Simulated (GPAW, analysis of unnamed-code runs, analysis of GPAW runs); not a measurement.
# Cd vacancy in CdTe: charge-transition level against experiment (GPAW)

How near does this set-up come to the measured charge-transition level? Subject: Cd vacancy in CdTe. Set-up: PBE, LCAO dzp, h 0.18, 32-site cell, PBE lattice, k: the single point 1/4 1/4 1/4 then 2x2x2 shifted, dielectric constants 7.1 and 10.2 (handbook). The model is a cell of 32 host atoms with 1 Cd taken out. The level is the Fermi energy at which two charge states have equal formation energy, after a correction for the images of the charge. An atomic-orbital basis is far cheaper than plane waves.

Measured beforehand: (-1/-2) level above the valence-band top (the two values quoted disagree): 0.23 eV, by admittance spectroscopy (quoted in “First-principles calculation of band offsets, optical bowings, and defects in CdS, CdSe, CdTe, and their alloys”, 2000, Su-Huai Wei, S. B. Zhang, and Alex Zunger, quoting earlier work (1998)). The runs below try to reproduce this.

Main program and level: GPAW 26.7.0; GPAW LCAO dzp PAW DFT, PBE; relaxation of all atoms of a defect supercell.

This is a report of a sequence of runs, with most program output left out.

## Step 1: The starting structure

The cell holds 31 atoms: 15 Cd and 16 Te. Its edges and angles: a = 11.430 Å, b = 11.430 Å, c = 11.430 Å, α = 109.5°, β = 109.5°, γ = 109.5°. It derives from CdTe (space group F-43m). Nearest the centre at fractional (0.250, 0.500, 0.250): Te27 at 2.80 Å, Te21 at 2.82 Å, Te22 at 2.85 Å, Te18 at 2.85 Å, Cd10 at 4.57 Å, Cd3 at 4.58 Å, Cd8 at 4.59 Å, Cd4 at 4.61 Å. The cell carries charge −1.

The host's primitive cell comes from a first run (GPAW LCAO dzp PAW DFT, PBE; relaxation of cell and atoms of a defect-free cell): vectors of 4.666, 4.666 and 4.666 Å. That is 35.92 Å³ an atom, 5.6 % over the diffraction cell's volume. The supercell is built on it.

## Step 2: Relaxation, charge −1

Every later number rests on the structure around the defect, so the atoms are relaxed at the host's lattice first.

The input, run.py:

```python
import numpy as np
from ase.io import read, write
from ase.parallel import parprint, world
from gpaw import GPAW
from ase.optimize import BFGS

atoms = read('POSCAR')
magmoms = np.zeros(len(atoms))
magmoms[[17, 26, 21, 20]] = 1 / 4
atoms.set_initial_magnetic_moments(magmoms)
calc = GPAW(mode='lcao',
            h=0.18,
            basis='dzp',
            xc='PBE',
            kpts=[[0.25, 0.25, 0.25]],
            charge=-1,
            occupations={'name': 'fermi-dirac', 'width': 0.01, 'fixmagmom': True},
            nbands=147,
            convergence={'density': 1e-05, 'forces': 0.001},
            maxiter=150,
            symmetry='off',
            txt='gpaw.txt')
atoms.calc = calc
opt = BFGS(atoms, trajectory='relax.traj', logfile='-')
done = opt.run(fmax=0.02, steps=80)
parprint('Converged:', done)
energy = atoms.get_potential_energy()
forces = atoms.get_forces()
parprint(f'Energy: {energy:.6f} eV, largest force {np.linalg.norm(forces, axis=1).max():.4f} eV/A')
calc.write('gs.gpw')
write('final.xyz', atoms)
parprint('Moments:', atoms.get_magnetic_moments().round(3))
for s in range(calc.get_number_of_spins()):
    parprint('Levels (eV), spin', s, calc.get_eigenvalues(kpt=0, spin=s)[-16:].round(3))
```

The input, POSCAR:

```
Cd Te
 1.0000000000000000
    -6.5990413770391516    6.5990413770391507   -6.5990413770391507
     6.5990413770391507    6.5990413770391507    6.5990413770391507
     6.5990413770391507   -6.5990413770391516   -6.5990413770391516
 Cd  Te 
  15  16
Direct
 -0.0084239671632809  0.0006163651934142 -0.0055203411807997
  0.0024077060857631  0.2501027022902685  0.7423749748730499
  0.0025354633235802  0.5024054290213691  0.4932143616885801
  0.0079171239943666  0.7513298050204029  0.2477329865473636
  0.2455145777390415  0.0017325178993780  0.7560884871160667
  0.2401408200154226  0.2484200233324288  0.4975171727332056
  0.2538303910957957  0.7594695075261301  0.0084379208930719
  0.4959079415695953 -0.0085929886096433  0.4905484732683081
  0.5042766136215164  0.2577252093018045  0.2479502544739940
  0.4931133342243792  0.5008462568877721  0.0033317640150269
  0.5010292844126510  0.7596531629993830  0.7548278457646044
  0.7464718944885523  0.0045720567715596  0.2560542171719906
  0.7523475145275642  0.2599427192418555  0.0062228479858850
  0.7423598213644542  0.4914671225190141  0.7488383545776446
  0.7491969809351148  0.7465126081811921  0.5067948584618640
  0.0025267280718162  0.0045012455197538  0.7444073068698011
  0.0095086750555101  0.2505271530931896  0.5039656036707832
  0.0069299283149937  0.5070053400097813  0.2604232841194580
  0.0059524257288707  0.7602435397025096  0.0029535980321289
  0.2546093519450779  0.0081999258470749  0.4986582951424872
  0.2597586472742050  0.2582728698821327  0.2543309262344051
  0.2546237668798625  0.4940344713948145  0.0007315250016151
  0.2470393314364177  0.7396343060145143  0.7448340688269015
  0.4978894471430899  0.0031916491222845  0.2427746501917956
  0.5036805574557793  0.2518508272197424  0.0100604815206132
  0.5005478189110762  0.5051846271459584  0.7593208948794369
  0.4963203187931546  0.7491327170689870  0.4903187124026010
  0.7544332086873428  0.0033306695570201 -0.0053075818553309
  0.7467410231232893  0.2445386587534847  0.7395823832904145
  0.7441326686724743  0.4980301766598486  0.4901233959626262
  0.7498500124759021  0.7442019249622150  0.2549032171249951
```

Run with:

```
> OMP_NUM_THREADS=1 mpirun -n 4 gpaw python run.py > stdout
```

The job ended after 32 min (4 MPI ranks of Arm Neoverse V2, shared host; peak memory 4.1 GiB; 2.2 h of CPU time).

Step by step (22 of 25):

| step | energy less that of the first step (eV) |
| --- | --- |
| 0 | 0.0000 |
| 1 | -0.2238 |
| 2 | -0.9232 |
| 3 | -0.9452 |
| 5 | -1.0004 |
| 6 | -1.0273 |
| 7 | -1.0405 |
| 8 | -1.0498 |
| 9 | -1.0645 |
| 10 | -1.0859 |
| 11 | -1.0998 |
| 13 | -1.1115 |
| 14 | -1.1137 |
| 15 | -1.1160 |
| 16 | -1.1180 |
| 17 | -1.1188 |
| 18 | -1.1190 |
| 19 | -1.1194 |
| 21 | -1.1201 |
| 22 | -1.1202 |
| 23 | -1.1203 |
| 24 | -1.1205 |

The atoms that moved most (Å, the mean shift of all atoms taken out):

| atom | dx | dy | dz | length |
| --- | --- | --- | --- | --- |
| Te18 | -0.200 | 0.141 | -0.055 | 0.251 |
| Te22 | 0.210 | -0.118 | -0.048 | 0.246 |
| Te21 | 0.113 | 0.053 | 0.166 | 0.208 |
| Te27 | -0.096 | -0.167 | 0.063 | 0.203 |
| Cd7 | -0.178 | -0.074 | -0.022 | 0.194 |
| Cd1 | 0.035 | 0.090 | -0.163 | 0.189 |
| Cd6 | -0.110 | 0.128 | -0.021 | 0.170 |
| Cd9 | 0.045 | -0.154 | 0.017 | 0.161 |

Final coordinates:

```xyz
31
Lattice="-6.5990 6.5990 -6.5990 6.5990 6.5990 6.5990 6.5990 -6.5990 -6.5990" Properties=species:S:1:pos:R:3 pbc="T T T"
Cd    0.0602    0.0760   -0.0667
Cd    6.6571   -3.1774   -3.3305
Cd    6.5531    0.0713    0.1104
Cd    6.5610    3.2363    3.2618
Cd    3.3031   -3.2932   -6.6000
Cd    3.2304    0.0702   -3.2492
Cd    3.2174    6.5578    3.2596
Cd   -0.0576   -0.0413   -6.6793
Cd    0.0563    3.2394   -3.2462
Cd    0.0700    6.5536    0.0956
Cd    6.5650    3.4231   -3.2379
Cd   -3.3009    3.3007   -6.5986
Cd   -3.1927    6.6767   -3.3396
Cd    3.3106    3.2912   -6.5920
Cd    3.4115    6.5538   -3.2531
Te    4.9841   -4.9224   -4.9374
Te    4.9512   -1.6063   -1.6276
Te    4.8206    1.8147    1.5264
Te    4.9580    4.9649    4.9473
Te    1.6399   -1.6336   -4.9468
Te    1.7840    1.7942   -1.5221
Te    1.7973    4.8184    1.5268
Te    8.2306    1.6590   -1.6441
Te   -1.6450    1.6412   -4.9375
Te   -1.6205    4.9664   -1.6406
Te    4.9769    1.6608   -4.9158
Te    4.8103    4.8170   -1.5047
Te   -4.9272    4.9917   -4.9427
Te    1.6468    1.6563   -8.2634
Te    1.6626    4.9597   -4.9300
Te    1.6594    8.2303   -1.6544
```

The atoms nearest to the centre after the run:

| atom | distance (Å) |
| --- | --- |
| Te18 | 2.617 |
| Te27 | 2.617 |
| Te21 | 2.623 |
| Te22 | 2.626 |
| Cd1 | 4.570 |
| Cd6 | 4.582 |
| Cd13 | 4.584 |
| Cd3 | 4.585 |
| Cd10 | 4.586 |
| Cd9 | 4.589 |
| Cd8 | 4.597 |
| Cd11 | 4.600 |
| Cd15 | 4.603 |
| Cd2 | 4.605 |
| Cd7 | 4.610 |
| Cd4 | 4.613 |

Numbers from this step:

```
total moment : 1.000 μB
```

First to last step the energy falls by 1.120 eV; the largest move, 0.25 Å, is that of Te18. Judged within 0.08 Å, the space group went from P1 to I-43m.

## Step 3: Single point, charge −1

The relaxed structure is kept, and the final numbers are taken at the final level and k-points.

This step: GPAW LCAO dzp PAW DFT, PBE; single point of a defect supercell.

The input, run.py:

```python
import numpy as np
from ase.io import read, write
from ase.parallel import parprint, world
from gpaw import GPAW

atoms = read('POSCAR')
magmoms = np.zeros(len(atoms))
magmoms[[17, 26, 21, 20]] = 1 / 4
atoms.set_initial_magnetic_moments(magmoms)
calc = GPAW(mode='lcao',
            h=0.18,
            basis='dzp',
            xc='PBE',
            kpts={'size': (2, 2, 2), 'gamma': False},
            charge=-1,
            occupations={'name': 'fermi-dirac', 'width': 0.01, 'fixmagmom': True},
            nbands=147,
            convergence={'density': 1e-05, 'bands': 144},
            maxiter=150,
            symmetry={'point_group': False},
            txt='gpaw.txt')
atoms.calc = calc
energy = atoms.get_potential_energy()
forces = atoms.get_forces()
parprint(f'Energy: {energy:.6f} eV, largest force {np.linalg.norm(forces, axis=1).max():.4f} eV/A')
calc.write('gs.gpw')
write('final.xyz', atoms)
parprint('Moments:', atoms.get_magnetic_moments().round(3))
for s in range(calc.get_number_of_spins()):
    parprint('Levels (eV), spin', s, calc.get_eigenvalues(kpt=0, spin=s)[-16:].round(3))
field = calc.get_electrostatic_potential()
if world.rank == 0:
    np.save('potential.npy', field)
field = calc.get_pseudo_density()
if world.rank == 0:
    np.save('density.npy', field)
field = calc.get_pseudo_density(spin=0) - calc.get_pseudo_density(spin=1)
if world.rank == 0:
    np.save('spin.npy', field)
```

The input, POSCAR:

```
Cd Te
 1.0000000000000000
    -6.5990413770391516    6.5990413770391507   -6.5990413770391507
     6.5990413770391507    6.5990413770391507    6.5990413770391507
     6.5990413770391507   -6.5990413770391516   -6.5990413770391516
 Cd  Te 
  15  16
Direct
  0.0108065249065004  0.0103196397944931  0.0096134864710401
  0.0115954766197167  0.2636481960930852  0.7567453073374437
 -0.0029622810167574  0.5019178431771106  0.4881530310157484
[... 2 atom lines left out ...]
  0.2515083881387449  0.2500787039678248  0.4909477680004519
[... 1 atom line left out ...]
  0.5029475222792360 -0.0074973124387648  0.5017104342639367
  0.4914021279337648  0.2497096715795035  0.2502242576846633
  0.4893124963930415  0.5018546983995299 -0.0019411925563266
  0.5046902413111265  0.7567820399454319  0.7427522802106109
[... 1 atom line left out ...]
  0.7589153467692054  0.2639783607148106  0.0111312985936995
[... 4 atom lines left out ...]
  0.0218461344251617  0.5027490290549694  0.2495954875705014
[... 2 atom lines left out ...]
  0.2512740184914531  0.2711139168220715  0.2504953243287101
  0.2494047969946888  0.5012652052023004  0.0204997828124995
[... 4 atom lines left out ...]
  0.4789904001811578  0.7294462142257065  0.4784760921466893
[... 3 atom lines left out ...]
  0.7489532089004021  0.7493329193548204  0.2510834271724813
```

Wall time 3.1 min (4 MPI ranks); peak memory 5.4 GiB.

This step gave:

| Quantity | Value |
| --- | --- |
| total moment | 1.000 μB |

## Step 4: Relaxation, charge −2

The input, run.py:

```python
import numpy as np
from ase.io import read, write
from ase.parallel import parprint, world
from gpaw import GPAW
from ase.optimize import BFGS

atoms = read('POSCAR')
calc = GPAW(mode='lcao',
            h=0.18,
            basis='dzp',
            xc='PBE',
            kpts=[[0.25, 0.25, 0.25]],
            charge=-2,
            occupations={'name': 'fermi-dirac', 'width': 0.01},
            nbands=147,
            convergence={'density': 1e-05, 'forces': 0.001},
            maxiter=150,
            symmetry='off',
            txt='gpaw.txt')
atoms.calc = calc
opt = BFGS(atoms, trajectory='relax.traj', logfile='-')
done = opt.run(fmax=0.02, steps=80)
parprint('Converged:', done)
energy = atoms.get_potential_energy()
forces = atoms.get_forces()
parprint(f'Energy: {energy:.6f} eV, largest force {np.linalg.norm(forces, axis=1).max():.4f} eV/A')
calc.write('gs.gpw')
write('final.xyz', atoms)
for s in range(calc.get_number_of_spins()):
    parprint('Levels (eV), spin', s, calc.get_eigenvalues(kpt=0, spin=s)[-16:].round(3))
```

The input, POSCAR:

```
Cd Te
 1.0000000000000000
    -6.5990413770391516    6.5990413770391507   -6.5990413770391507
     6.5990413770391507    6.5990413770391507    6.5990413770391507
     6.5990413770391507   -6.5990413770391516   -6.5990413770391516
 Cd  Te 
  15  16
Direct
 -0.0084239671632809  0.0006163651934142 -0.0055203411807997
  0.0024077060857631  0.2501027022902685  0.7423749748730499
  0.0025354633235802  0.5024054290213691  0.4932143616885801
  0.0079171239943666  0.7513298050204029  0.2477329865473636
[... 1 atom line left out ...]
  0.2401408200154226  0.2484200233324288  0.4975171727332056
[... 1 atom line left out ...]
  0.4959079415695953 -0.0085929886096433  0.4905484732683081
  0.5042766136215164  0.2577252093018045  0.2479502544739940
  0.4931133342243792  0.5008462568877721  0.0033317640150269
[... 2 atom lines left out ...]
  0.7523475145275642  0.2599427192418555  0.0062228479858850
[... 1 atom line left out ...]
  0.7491969809351148  0.7465126081811921  0.5067948584618640
[... 2 atom lines left out ...]
  0.0069299283149937  0.5070053400097813  0.2604232841194580
[... 2 atom lines left out ...]
  0.2597586472742050  0.2582728698821327  0.2543309262344051
  0.2546237668798625  0.4940344713948145  0.0007315250016151
[... 4 atom lines left out ...]
  0.4963203187931546  0.7491327170689870  0.4903187124026010
[... 3 atom lines left out ...]
  0.7498500124759021  0.7442019249622150  0.2549032171249951
```

Elapsed: 12 min, on 4 MPI ranks; peak memory 2.7 GiB; 49 min of CPU time.

Step by step (22 of 31):

| step | energy less that of the first step (eV) |
| --- | --- |
| 0 | 0.0000 |
| 1 | -0.2596 |
| 3 | -1.1043 |
| 4 | -1.1453 |
| 6 | -1.2347 |
| 7 | -1.2597 |
| 9 | -1.3017 |
| 10 | -1.3373 |
| 11 | -1.3510 |
| 13 | -1.3583 |
| 14 | -1.3606 |
| 16 | -1.3653 |
| 17 | -1.3660 |
| 19 | -1.3671 |
| 20 | -1.3678 |
| 21 | -1.3682 |
| 23 | -1.3686 |
| 24 | -1.3689 |
| 26 | -1.3697 |
| 27 | -1.3700 |
| 29 | -1.3703 |
| 30 | -1.3705 |

The atoms that moved most (Å, the mean shift of all atoms taken out):

| atom | dx | dy | dz | length |
| --- | --- | --- | --- | --- |
| Te18 | -0.216 | 0.146 | -0.077 | 0.272 |
| Te22 | 0.226 | -0.134 | -0.062 | 0.270 |
| Te21 | 0.135 | 0.080 | 0.187 | 0.245 |
| Cd1 | 0.043 | 0.089 | -0.219 | 0.240 |
| Cd7 | -0.215 | -0.077 | -0.026 | 0.230 |
| Cd9 | 0.050 | -0.203 | 0.022 | 0.211 |
| Te27 | -0.104 | -0.167 | 0.071 | 0.209 |
| Cd6 | -0.162 | 0.128 | -0.006 | 0.206 |

Final coordinates:

```xyz
31
Lattice="-6.5990 6.5990 -6.5990 6.5990 6.5990 6.5990 6.5990 -6.5990 -6.5990" Properties=species:S:1:pos:R:3 pbc="T T T"
Cd    0.0706    0.0749   -0.1227
Cd    6.6658   -3.1589   -3.3388
Cd    6.5516    0.0785    0.1361
Cd    6.5513    3.1839    3.2498
Cd    3.3163   -3.2788   -6.5920
Cd    3.1802    0.0703   -3.2347
Cd    3.1811    6.5549    3.2544
Cd   -0.0523   -0.0449   -6.7197
Cd    0.0629    3.1899   -3.2417
Cd    0.0804    6.5498    0.1361
Cd    6.5561    3.4423   -3.2320
Cd   -3.2885    3.3122   -6.5904
Cd   -3.1653    6.6768   -3.3501
Cd    3.3173    3.3069   -6.5835
Cd    3.4334    6.5582   -3.2427
Te    4.9939   -4.9253   -4.9459
Te    4.9531   -1.6012   -1.6329
Te    4.8066    1.8200    1.5046
Te    4.9566    4.9573    4.9286
Te    1.6266   -1.6393   -4.9457
Te    1.8075    1.8215   -1.5009
Te    1.8149    4.8029    1.5131
Te    8.2282    1.6700   -1.6361
Te   -1.6480    1.6305   -4.9445
Te   -1.6055    4.9663   -1.6417
Te    4.9659    1.6621   -4.9066
Te    4.8044    4.8173   -1.4963
Te   -4.9329    4.9982   -4.9462
Te    1.6629    1.6664   -8.2648
Te    1.6632    4.9598   -4.9136
Te    1.6642    8.2295   -1.6410
```

Neighbours of the ideal centre at the end:

| atom | distance (Å) |
| --- | --- |
| Te21 | 2.581 |
| Te18 | 2.593 |
| Te22 | 2.599 |
| Te27 | 2.609 |
| Cd1 | 4.565 |
| Cd6 | 4.572 |
| Cd10 | 4.577 |
| Cd13 | 4.578 |
| Cd3 | 4.579 |
| Cd9 | 4.582 |
| Cd11 | 4.590 |
| Cd2 | 4.593 |
| Cd4 | 4.599 |
| Cd8 | 4.599 |
| Cd15 | 4.599 |
| Cd7 | 4.605 |

From the first step to the last the energy fell by 1.371 eV, and the largest move was 0.27 Å (Te18 and 1 other atom alike). Judged within 0.08 Å, the space group went from P1 to I-43m.

## Step 5: Single point, charge −2

This step: GPAW LCAO dzp PAW DFT, PBE; single point of a defect supercell.

The input, run.py:

```python
import numpy as np
from ase.io import read, write
from ase.parallel import parprint, world
from gpaw import GPAW

atoms = read('POSCAR')
calc = GPAW(mode='lcao',
            h=0.18,
            basis='dzp',
            xc='PBE',
            kpts={'size': (2, 2, 2), 'gamma': False},
            charge=-2,
            occupations={'name': 'fermi-dirac', 'width': 0.01},
            nbands=147,
            convergence={'density': 1e-05, 'bands': 144},
            maxiter=150,
            symmetry={'point_group': False},
            txt='gpaw.txt')
atoms.calc = calc
energy = atoms.get_potential_energy()
forces = atoms.get_forces()
parprint(f'Energy: {energy:.6f} eV, largest force {np.linalg.norm(forces, axis=1).max():.4f} eV/A')
calc.write('gs.gpw')
write('final.xyz', atoms)
for s in range(calc.get_number_of_spins()):
    parprint('Levels (eV), spin', s, calc.get_eigenvalues(kpt=0, spin=s)[-16:].round(3))
field = calc.get_electrostatic_potential()
if world.rank == 0:
    np.save('potential.npy', field)
field = calc.get_pseudo_density()
if world.rank == 0:
    np.save('density.npy', field)
```

The input, POSCAR:

```
Cd Te
 1.0000000000000000
    -6.5990413770391516    6.5990413770391507   -6.5990413770391507
     6.5990413770391507    6.5990413770391507    6.5990413770391507
     6.5990413770391507   -6.5990413770391516   -6.5990413770391516
 Cd  Te 
  15  16
Direct
  0.0149742150949107  0.0110229874073979  0.0146449339348379
  0.0136318360289418  0.2657085749001205  0.7580354333593264
 -0.0043604613694529  0.5023554567386875  0.4860939531552461
[... 2 atom lines left out ...]
  0.2504103839611667  0.2462815395664640  0.4860443648921479
[... 2 atom lines left out ...]
  0.4873141137119016  0.2464616407254196  0.2503859895088816
  0.4859541389084058  0.5023576002318395 -0.0042235528476872
  0.5057069397399844  0.7575636072527603  0.7416288776470517
[... 1 atom line left out ...]
  0.7597221541061808  0.2660648349787707  0.0140026648903149
[... 4 atom lines left out ...]
  0.0238944349627261  0.5020826686324843  0.2501842079282063
[... 2 atom lines left out ...]
  0.2517354430872430  0.2749677144491764  0.2506728440521167
  0.2492683900609282  0.5014245935043133  0.0228711598210524
[... 4 atom lines left out ...]
  0.4783742235628159  0.7290218525889172  0.4773913686859595
[... 3 atom lines left out ...]
  0.7478749545611039  0.7496269954014946  0.2504307846515562
```

Wall time 74 s (4 MPI ranks); peak memory 4.2 GiB.

## Step 6: Charge-transition levels

Analysis of the runs above: levels from GPAW LCAO dzp PAW DFT, PBE energies with an image-charge correction aligned at atomic sites (own code after Kumagai and Oba).

It gives:

```
gap : 0.6387 eV
```

## Step 7: What came out

```yaml
static_dielectric_constant_used: 10.2
band_gap_of_the_host: 0.64 eV
minus_1_minus_2_level_above_the_valence_band_top: 0.29 eV
```

(-1/-2) level above the valence-band top: computed 0.29 eV, measured 0.23 eV (the two values quoted disagree); 0.06 eV above the measurement. The level is counted in a gap of 0.64 eV, and the correction is screened by a dielectric constant of 10.2 from a handbook. Levels hang on the band edges, which semilocal functionals place too close together.

[Logs are printed without paths, hosts, clocks, repeated set-up lines and the standing remarks that a program may print on its own settings, such as how far it seeks lower states.]

[Hosts, paths, dates, database ids (printed as entryN), source tags and the programs' standing remarks are cut or masked in the printed files.]

[For some hosts the program warned that the k-mesh of the response run may be too coarse for force constants and the static dielectric constant; such warnings are not shown here.]
